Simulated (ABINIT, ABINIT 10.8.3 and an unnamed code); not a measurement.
# Do two plane-wave codes agree on GaS (P6_3/mmc)?

Wanted: a cross-check of GW on GaS (P6_3/mmc) between programs and kinds of potentials.

Calculated with ABINIT 10.8.3 and the unnamed code; PBE and many-body steps on it, plane waves.

### Step 1. The starting structure

It takes space group P6_3/mmc (No. 194, hexagonal). Conventional cell: a = 3.585 Å, b = 3.585 Å, c = 15.500 Å, α = 90.00°, β = 90.00°, γ = 120.00°. Ga has 3 S at 2.34 Å and 1 Ga at 2.48 Å nearest. S has 3 Ga at 2.34 Å nearest. Farther neighbours and most contacts between anions are not listed.

The cell and positions come from the Crystallography Open Database and are kept as given unless a step says otherwise.

### Step 2. Empty states on the mesh, 3×3×1 mesh, 422 bands

This step: ABINIT 10.8.3; DFT, PBE, plane waves, norm-conserving pseudopotentials.

The sums over transitions need many empty states on a uniform mesh; this step solves for them.

The input, run.abi:

```
acell 3*1.0 Angstrom
rprim 
  3.585000000019 -0.000000000004 0.000000000000
  -1.792500000006 3.104701072586 0.000000000000
  0.000000000000 0.000000000000 15.500000000000
ntypat 2
znucl 31 16
natom 8
typat 1 1 1 1 2 2 2 2
xred 
  0.333333333333 0.666666666667 0.170000000000
  0.666666666667 0.333333333333 0.670000000000
  0.333333333333 0.666666666667 0.330000000000
  0.666666666667 0.333333333333 0.830000000000
  0.333333333333 0.666666666667 0.600000000000
  0.666666666667 0.333333333333 0.100000000000
  0.333333333333 0.666666666667 0.900000000000
  0.666666666667 0.333333333333 0.400000000000
pp_dirpath "pseudos"
pseudos "Ga.upf, S.upf"
ecut 45
ngkpt 3 3 1
nshiftk 1
shiftk 0 0 0
kptopt 1
chksymbreak 0
iscf -2
irdden 1
istwfk *1
nband 422
nbdbuf 38
tolwfr 1e-09
nstep 60
prtvol 0
indata_prefix "in"
outdata_prefix "out"
tmpdata_prefix "tmp"
```

Command:

```sh
$ OMP_NUM_THREADS=2 mpirun -n 3 abinit run.abi > log
```

Numbers of over 12 decimals in the logs are rounded to 6 here.

The log of the run:

```text
.Version 10.8.3 of ABINIT. v10.8.2 released Aug 2026.

 Symmetries : space group P6_3/m m c (#194); Bravais hP (primitive hexag.)
[... echo of the input left out ...]
== DATASET  1 ==================================================================
-   mpi_nproc: 3, omp_nthreads: 2 (-1 if OMP is not activated)

--- !DatasetInfo
iteration_state: {dtset: 1, }
dimensions: {natom: 8, nkpt: 3, mband: 422, nsppol: 1, nspinor: 1, nspden: 1, mpw: 16842, }
cutoff_energies: {ecut:  45.0, pawecutdg:  -1.0, }
[...]
3.28519    3.29170    3.32116    3.33800    3.33800    3.35007    3.35007    3.36910
   3.36910    3.37271    3.40890    3.41967    3.43610    3.44331    3.45932    3.45956
   3.46105    3.47237    3.47584    3.48937    3.49735    3.51707
 prteigrs : prtvol=0 or 1, do not print more k-points.

== END DATASET(S) ==============================================================
================================================================================

 -outvars: echo values of variables after computation  --------
            nband         422
             nkpt           3
          spgroup         194
 [... the other variables as echoed above ...]

 Calculation completed.
```

On 3 MPI ranks of Intel Xeon 6975P-C (Granite Rapids), shared host.

Numbers from this step:

```yaml
gap: 1.644 eV
k_of_the_valence_top: 0, 0, 0
k_of_the_conduction_bottom: 0, 0, 0
least_direct_gap: 1.644 eV
k_points_computed: 3
lowest_point_of_the_top_converged_band_above_the_valence_top: 81.1659 eV
```

On this mesh the gap is 1.644 eV.

The density comes from a self-consistent run that is not shown.

### Step 3. Screening, 3×3×1 mesh, 188 bands, screening to 141.5 eV

The RPA dielectric matrix is built and inverted for each q.

This step: RPA screening on PBE, plane waves, norm-conserving pseudopotentials.

run.abi, as its differences from that of step 2:

```diff
@@ -26,10 +26,11 @@
 chksymbreak 0
-iscf -2
-irdden 1
 istwfk *1
-nband 422
-nbdbuf 38
-tolwfr 1e-09
-nstep 60
-prtvol 0
+occopt 1
+irdwfk 1
+optdriver 3
+nband 188
+ecuteps 5.2
+inclvkb 2
+awtr 1
+symchi 1
 indata_prefix "in"
```

Command:

```sh
$ OMP_NUM_THREADS=1 mpirun -n 8 abinit run.abi > log
```

The log of the run:

```text
.Version 10.8.3 of ABINIT. v10.8.2 released Aug 2026.

 Symmetries : space group P6_3/m m c (#194); Bravais hP (primitive hexag.)
[... echo of the input left out ...]
== DATASET  1 ==================================================================
-   mpi_nproc: 8, omp_nthreads: 1 (-1 if OMP is not activated)

--- !DatasetInfo
iteration_state: {dtset: 1, }
dimensions: {natom: 8, nkpt: 3, mband: 188, nsppol: 1, nspinor: 1, nspden: 1, mpw: 16842, }
cutoff_energies: {ecut:  45.0, pawecutdg:  -1.0, }
electrons: {nelect:   1.08000000E+02, charge:   0.00000000E+00, occopt:   1.00000000E+00, tsmear:   1.00000000E-02, }

 SCREENING: Calculation of the susceptibility and dielectric matrices

 Based on a program developped by R.W. Godby, V. Olevano, G. Onida, and L. Reining.
 Incorporated in ABINIT by V. Olevano, G.-M. Rignanese, and M. Torrent.
.Using double precision arithmetic ; gwpc =  8

[... cell and pseudopotentials left out ...]
--------------------------------------------------------------------------------

 ==== K-mesh for the wavefunctions ====
 Number of points in the irreducible wedge :     3
[... list of points left out ...]
 Together with 24 symmetry operations and time-reversal symmetry
 yields     9 points in the full Brillouin Zone.

 ==== Q-mesh for the screening function ====
 Number of points in the irreducible wedge :     3
[... list of points left out ...]
 Together with 24 symmetry operations and time-reversal symmetry
 yields     9 points in the full Brillouin Zone.

 setmesh: FFT mesh size selected  =    24x   24x  120
          total number of points  =        69120

 vcoul_init : cutoff-mode = AUXILIARY_FUNCTION
 q-points for optical limit:   1
     1)      0.000010    0.000020    0.000030

- screening: taking advantage of time-reversal symmetry
- Maximum band index for partially occupied states nbvw = 54
- Remaining bands to be divided among processors   nbcw = 134
- Number of bands treated by each node ~16

 Number of electrons calculated from density =  108.0000; Expected =  108.0000
 average of density, n =  0.092766
 r_s =    1.3704
 omega_plasma =   29.3798 [eV]

 calculating chi0 at frequencies [eV] :
  1    0.000000E+00    0.000000E+00
  2    0.000000E+00    2.937980E+01

--------------------------------------------------------------------------------
  q-point number  1        q = ( 0.000000, 0.000000, 0.000000) [r.l.u.]
--------------------------------------------------------------------------------
[... chi0 elements left out ...]
 For q-point:  0.000010 0.000020 0.000030
  dielectric constant =   9.6096
  dielectric constant without local fields =  11.0389

  Average fulfillment of the sum rule on Im[epsilon] for q-point    1 :     35.18  [%]
[... wings left out ...]
  q-point number  2        q = ( 0.333333, 0.000000, 0.000000) [r.l.u.]
--------------------------------------------------------------------------------
[... chi0 elements left out ...]
  Average fulfillment of the sum rule on Im[epsilon] for q-point    2 :     33.05  [%]

 [... 1 further q-points ...]
```

Numbers from this step:

```yaml
eps_infinity_with_local_fields_on_this_mesh_along_the_program_s_q_direction: 9.610
the_same_without_local_fields: 11.04
plasma_frequency: 29.38 eV
plane_waves_in_the_screening_matrix: 691
```

Local fields lower ε∞ by 13 %. On a Γ-centred mesh this coarse the value itself is usually too large, while a short band sum pulls it down.

### Step 4. ABINIT, norm-conserving, Godby-Needs plasmon pole

The self-energy is evaluated for the states that the input lists, and the levels follow from it, in one-shot runs by the linearised quasiparticle equation.

This step: G0W0 on PBE, plane waves, norm-conserving pseudopotentials.

run.abi, as its differences from that of step 3:

```diff
@@ -29,8 +29,15 @@
 irdwfk 1
-optdriver 3
+optdriver 4
 nband 188
+gwcalctyp 0
+ecutsigx 45
+symsigma 1
+nkptgw 1
+kptgw 
+  0.0000000000 0.0000000000 0.0000000000
+bdgw 
+  52 56
 ecuteps 5.2
-inclvkb 2
-awtr 1
-symchi 1
+irdscr 1
+ppmodel 1
 indata_prefix "in"
```

The log of the run:

```text
.Version 10.8.3 of ABINIT. v10.8.2 released Aug 2026.

 Symmetries : space group P6_3/m m c (#194); Bravais hP (primitive hexag.)
[... echo of the input left out ...]
== DATASET  1 ==================================================================
-   mpi_nproc: 8, omp_nthreads: 1 (-1 if OMP is not activated)

--- !DatasetInfo
iteration_state: {dtset: 1, }
dimensions: {natom: 8, nkpt: 3, mband: 188, nsppol: 1, nspinor: 1, nspden: 1, mpw: 16842, }
cutoff_energies: {ecut:  45.0, pawecutdg:  -1.0, }
electrons: {nelect:   1.08000000E+02, charge:   0.00000000E+00, occopt:   1.00000000E+00, tsmear:   1.00000000E-02, }

 SIGMA: Calculation of the GW corrections

 Based on a program developped by R.W. Godby, V. Olevano, G. Onida, and L. Reining.
 Incorporated in ABINIT by V. Olevano, G.-M. Rignanese, and M. Torrent.
.Using double precision arithmetic ; gwpc =  8

[... cell and pseudopotentials left out ...]
--------------------------------------------------------------------------------

 ==== K-mesh for the wavefunctions ====
 Number of points in the irreducible wedge :     3
[... list of points left out ...]
 Together with 24 symmetry operations and time-reversal symmetry
 yields     9 points in the full Brillouin Zone.

 ==== Q-mesh for screening function ====
 Number of points in the irreducible wedge :     3
[... list of points left out ...]
 Together with 24 symmetry operations and time-reversal symmetry
 yields     9 points in the full Brillouin Zone.

 vcoul_init : cutoff-mode = AUXILIARY_FUNCTION
 q-points for optical limit:   1
     1)      0.000010    0.000020    0.000030
 setmesh: FFT mesh size selected  =    36x   36x  180
          total number of points  =       233280

 Number of electrons calculated from density =  108.0000; Expected =  108.0000
 average of density, n =  0.092766
 r_s =    1.3704
 omega_plasma =   29.3798 [eV]

 === KS Band Gaps ===
  >>>> For spin  1
   Minimum direct gap =   1.6435 [eV], located at k-point      :   0.0000  0.0000  0.0000
   Fundamental gap    =   1.6435 [eV], Top of valence bands at :   0.0000  0.0000  0.0000
                                       Bottom of conduction at :   0.0000  0.0000  0.0000
 SIGMA fundamental parameters:
 PLASMON POLE MODEL  1
 number of plane-waves for SigmaX                16751
 number of plane-waves for SigmaC and W            691
 number of plane-waves for wavefunctions         16751
 number of bands                                   188
 number of independent spin polarizations            1
 number of spinorial components                      1
 number of k-points in IBZ                           3
 number of q-points in IBZ                           3
 number of symmetry operations                      24
 number of k-points in BZ                            9
 number of q-points in BZ                            9
 number of frequencies for dSigma/dE                 9
 frequency step for dSigma/dE [eV]                0.25
 number of omega for Sigma on real axis              0
 max omega for Sigma on real axis  [eV]           0.00
 zcut for avoiding poles [eV]                     0.10

 EPSILON^-1 parameters (SCR file):
 dimension of the eps^-1 matrix on file            691
 dimension of the eps^-1 matrix used               691
 number of plane-waves for wavefunctions         16751
 number of bands                                   188
 number of q-points in IBZ                           3
 number of frequencies                               2
 number of real frequencies                          1
 number of imag frequencies                          1

 matrix elements of self-energy operator (all in [eV])

 Perturbative Calculation

--- !SelfEnergy_ee
iteration_state: {dtset: 1, }
kpoint     : [   0.000,    0.000,    0.000, ]
spin       : 1
KS_gap     :    1.644
QP_gap     :    2.766
Delta_QP_KS:    1.123
data: !SigmaeeData |
     Band     E0 <VxcDFT>   SigX SigC(E0)      Z dSigC/dE  Sig(E)    E-E0       E
       52   3.102 -14.314 -17.624   2.651   0.775  -0.290 -14.825  -0.511   2.592
       53   3.102 -14.314 -17.624   2.651   0.775  -0.290 -14.825  -0.511   2.592
       54   4.527 -13.446 -15.736   1.734   0.783  -0.278 -13.882  -0.436   4.091
       55   6.170 -12.608  -8.033  -3.712   0.797  -0.255 -11.920   0.687   6.857
       56   6.872 -12.992  -8.247  -3.785   0.792  -0.263 -12.232   0.760   7.632

== END DATASET(S) ==============================================================
================================================================================

 -outvars: echo values of variables after computation  --------
           etotal      0.0000000000E+00
            nband         188
             nkpt           3
          spgroup         194
 [... the other variables as echoed above ...]

 Calculation completed.
```

Numbers from this step:

```
G0W0 gap on the points computed              : 2.766 eV
starting gap on the mesh                     : 1.644 eV
k of the valence top                         : 0, 0, 0
k of the conduction bottom                   : 0, 0, 0
Z at the valence top                         : 0.783
Z at the conduction bottom                   : 0.797
least direct G0W0 gap on the computed points : 2.766 eV
```

The gap on the mesh goes from 1.64 eV to 2.77 eV, a correction of +1.12 eV.

### Step 5. The unnamed code, norm-conserving, Godby-Needs plasmon pole

This step: unnamed code; G0W0 on PBE, plane waves, norm-conserving pseudopotentials.

Now the one-shot GW correction: screening in the RPA, then the self-energy of the levels asked for.

The input, input.yaml:

```yaml
crystal:
  lattice:
    - [3.585, 0.0, 0.0]
    - [-1.7925, 3.1047010726, 0.0]
    - [0.0, 0.0, 15.5]
  atoms:
    - { symbol: Ga, position: [0.3333333333, 0.6666666667, 0.17] }
    - { symbol: Ga, position: [0.6666666667, 0.3333333333, 0.67] }
    - { symbol: Ga, position: [0.3333333333, 0.6666666667, 0.33] }
    - { symbol: Ga, position: [0.6666666667, 0.3333333333, 0.83] }
    - { symbol: S, position: [0.3333333333, 0.6666666667, 0.6] }
    - { symbol: S, position: [0.6666666667, 0.3333333333, 0.1] }
    - { symbol: S, position: [0.3333333333, 0.6666666667, 0.9] }
    - { symbol: S, position: [0.6666666667, 0.3333333333, 0.4] }
kpoints:
  mp_grid: { grid: [3, 3, 1] }
hamiltonian:
  xc: pbe
  pseudopotentials: { kind: nc, accuracy: stringent }
scf:
  occupations: { method: fixed }
gw:
  n_empty_bands: 134
  ecut_chi: 141.5
  qp_bands: [v2, c2]
  qp_kpoints: [[0.0, 0.0, 0.0]]
  screening: { model: godby_needs }
  pair_densities: pseudo
  plasmon_pole_fit_frequency: 29.3798
basis:
  ecutwfc: 1224.51
```

Command:

```sh
$ dft run input.yaml --threads 8 --pin off --max-ram 14745MiB --backend cpu --events-out ev --progress --plain --runs-dir out
```

The log of the run:

```text
Warning: basis.ecutwfc = 1224.51 eV is below the records' recommended 1551.049016 eV, and the density's cutoff is lower with it unless basis.ecutrho_ratio is high enough to keep the records' density cutoff: compare with a run at a higher cutoff
Engine: dft, x86_64-unknown-linux-gnu
Pseudopotentials: kind: nc
Pseudopotential: Ga, nc, valence charge 21, recommended cutoff 1551.049016 eV (normal), Ga.nc.paw (PseudoDojo's, or run here from an input of PseudoDojo's; its table is named by hamiltonian.pseudopotentials.accuracy)
Pseudopotential: S, nc, valence charge 6, recommended cutoff 770 eV (normal), S.nc.paw (PseudoDojo's, or run here from an input of PseudoDojo's; its table is named by hamiltonian.pseudopotentials.accuracy)
Functional definition: PBE
  parameter kappa = 0.804
  parameter beta = 0.066725
  exchange = pbe_x(kappa = kappa, mu = beta*pi^2/3)
  correlation = pbe_c(beta = beta)
Crystal: 8 atoms, lattice volume = 172.520 Å³
Basis set: ecut = 1224.51 eV, 16751 PW (Γ)
Bands: 65, of which v1, the nominal top of the filled ones, is band 54 counted from 1 (53 counted from 0)
Symmetry: 24 space group operations
Space group: P63/mmc (ITA 194), of the structure as read, at distance tolerance 5.6e-5 Å
k-points: 3 of 9
Non-local potential: Ga, projectors of the file, l = 0: 2, l = 1: 2, l = 2: 2
Non-local potential: S, projectors of the file, l = 0: 2, l = 1: 2, l = 2: 2
Initial density: superposition of atomic densities (chi_scale 0.1, normalization cell, long waves kept (reshape's long-wave potential 0.65 eV rms))
Initial wavefunctions: pseudopotential atomic-orbital guess
Functional: x = pbe(κ = 0.804, μ = 0.219515), c = pbe(β = 0.066725)
SCF iter   1: F=—  HF=-28232.004997 eV  |F-HF|=—  |Δ(HF+E_count)|=         —  Δρ=5.10e-2  dr2=1.21e1  ethr=3.10e-3  ⟨swp⟩=5.0  Hψ=632  notcnv=0  defer=25
preconditioner: auto → Resta (q_TF=auto, 2.523 Å⁻¹)  ε∞=3.6  [insulator: Δε(μ)=1.403 eV  Ē_g=15.351 eV  n_scr=54 (ndim 8)  ℏωp=24.6 eV  f_vac=0.038  ε∞_Penn≈3.6]
SCF iter   2: F=—  HF=-28229.731370 eV  |F-HF|=—  |Δ(HF+E_count)|=    2.27e0  Δρ=2.37e-2  dr2=1.00e0  ethr=3.10e-3  ⟨swp⟩=3.7  Hψ=347  notcnv=0  defer=25
SCF iter   3: F=—  HF=-28229.547379 eV  |F-HF|=—  |Δ(HF+E_count)|=   1.84e-1  Δρ=9.71e-3  dr2=1.74e-1  ethr=9.27e-4  ⟨swp⟩=2.0  Hψ=246  notcnv=0  defer=27
SCF iter   4: F=—  HF=-28229.539745 eV  |F-HF|=—  |Δ(HF+E_count)|=   7.63e-3  Δρ=1.65e-3  dr2=6.12e-3  ethr=1.62e-4  ⟨swp⟩=2.3  Hψ=225  notcnv=0  defer=27
SCF iter   5: F=—  HF=-28229.546162 eV  |F-HF|=—  |Δ(HF+E_count)|=   6.42e-3  Δρ=7.62e-4  dr2=6.18e-4  ethr=5.66e-6  ⟨swp⟩=2.3  Hψ=308  notcnv=0  defer=27
SCF iter   6: F=—  HF=-28229.546942 eV  |F-HF|=—  |Δ(HF+E_count)|=   7.80e-4  Δρ=4.59e-4  dr2=1.27e-4  ethr=5.72e-7  ⟨swp⟩=2.3  Hψ=341  notcnv=0  defer=27
SCF iter   7: F=—  HF=-28229.546977 eV  |F-HF|=—  |Δ(HF+E_count)|=   3.51e-5  Δρ=7.74e-5  dr2=8.54e-6  ethr=1.17e-7  ⟨swp⟩=2.0  Hψ=342  notcnv=0  defer=24
SCF iter   8: F=—  HF=-28229.546991 eV  |F-HF|=—  |Δ(HF+E_count)|=   1.38e-5  Δρ=3.77e-5  dr2=1.86e-6  ethr=7.91e-9  ⟨swp⟩=2.0  Hψ=310  notcnv=0  defer=22
SCF iter   9: F=—  HF=-28229.546991 eV  |F-HF|=—  |Δ(HF+E_count)|=   3.77e-7  Δρ=1.09e-5  dr2=1.53e-7  ethr=1.72e-9  ⟨swp⟩=2.0  Hψ=291  notcnv=0  defer=22
SCF iter  10: F=-28229.546991 eV  HF=-28229.546991 eV  |F-HF|=2.76e-9  |Δ(HF+E_count)|=   1.09e-7  Δρ=1.88e-6  dr2=2.61e-9  ethr=9.26e-11  ⟨swp⟩=14.3  Hψ=969  notcnv=0
SCF 1 converged in 10 iterations: F = -28229.546991 eV  dr2 = 2.61e-9
NSCF: frozen V_eff on 3 k-points
G₀W₀ screening: q 1/3
[... further progress lines ...]
NSCF: frozen V_eff on 1 k-points
NSCF: frozen V_eff on 1 k-points
[...]
SCF converged after 10 iterations
Free energy (F): -28229.546991 eV
Harris-Foulkes:  -28229.546991 eV  (|F-HF|=2.76e-9)
Internal energy: -28229.546991 eV  (E = F + TS)
E sigma→0 (E₀):  -28229.546991 eV
Fermi energy:    7.468270 eV
--- Per-component energies (eV) ---
  E_band       = -3415.067497
  E_kinetic    = 13522.869539
  E_local      = -35763.859653  (includes V_loc(G=0)·N_el)
  E_nonlocal   = -6282.901927
  E_hartree    = 14293.601398
  E_xc         = -3156.408152
  E_vxc        = -3478.375401  (∫ρ·V_xc dr)
  E_ewald      = -10842.848195
  E_smearing   = -0.000000  (= −TS)
  E_closure    = -0.000000  (closes the sum)
  Σ components = -28229.546991   (vs F -28229.546991, Δ=0.00e0)
--- Band table (eV) ---
  k-point 0: bands = [... 50 lower, 6.0080, 6.0641, 6.0641, 7.4683, 9.0946, 9.7954, 10.2856, 10.4951, ... 7 higher]
  k-point 1: bands = [... 50 lower, 5.1120, 5.1463, 6.2608, 6.3546, 9.2681, 9.7175, 9.8103, 10.1132, ... 7 higher]
  k-point 2: bands = [... 50 lower, 5.1038, 5.1038, 5.4917, 5.4917, 9.2205, 9.7495, 10.6165, 10.6165, ... 7 higher]
--- G₀W₀: ω_p = 29.3798 eV, 9 q-points, 134 empty bands' worth ---
  eigenvalues of the whole cell's RPA ε∞ on this k-mesh (on a slab, of 1 + 4πα/V) = 7.5154, 9.8999, 9.8999; static W/v taken at q = 0 is 0.103864
  GN-PPA: 1121110/3932617 pairs with Re ω̃² < 0 across q-mesh
    ik  band        ε_KS         Σx   Σc(E_QP)       V_xc       Z   E_QP_lin       E_QP  E_QP is
     0    53      6.0641   -17.4984     2.7376   -14.2943  0.7759     5.5963     5.5977  root
     0    54      7.4683   -15.6241     1.7957   -13.4364  0.7831     7.0755     7.0762  root
     0    55      9.0946    -8.0526    -3.8562   -12.6241  0.7979     9.8131     9.8099  root
     0    56      9.7954    -8.2591    -3.9550   -13.0000  0.7924    10.5855    10.5812  root
```

The job ended after 6.6 s (8 threads; peak memory 1.5 GiB; 45 s of CPU time).

This step gave:

```
G0W0 gap on the points computed : 2.734 eV
starting gap on the mesh        : 1.626 eV
Z at the valence top            : 0.7831
Z at the conduction bottom      : 0.7979
k of the valence top            : 0, 0, 0
k of the conduction bottom      : 0, 0, 0
gap by the linearised equation  : 2.738 eV
```

Against G0W0 in ABINIT (3×3×1 mesh, 188 bands, screening to 141.5 eV, Godby-Needs plasmon pole), the gap moves by −0.032 eV.

[end of part 1 of 2]

[Paths, hosts, dates, memory and timing lines, banners, echoed tables and standing remarks are left out of the program output.]

[Logs are printed without paths, hosts, clocks, repeated set-up lines and the standing remarks that a program may print on its own settings, such as how far it seeks lower states.]

[Runs of the session that timed out or met a known fault of the program may be left out.]

[Hosts, paths, dates, database ids (printed as entryN), source tags and the programs' standing remarks are cut or masked in the printed files.]

[G0W0 gaps are taken among the corrected bands and points alone; a level outside them can change the order at an edge.]

[Where the unnamed code stands beside ABINIT at settings called matched, ABINIT's density can come from a denser mesh and the files from another edition; pairs whose starting gaps differed by over 0.03 eV were left out, so agreement reads better than it is.]
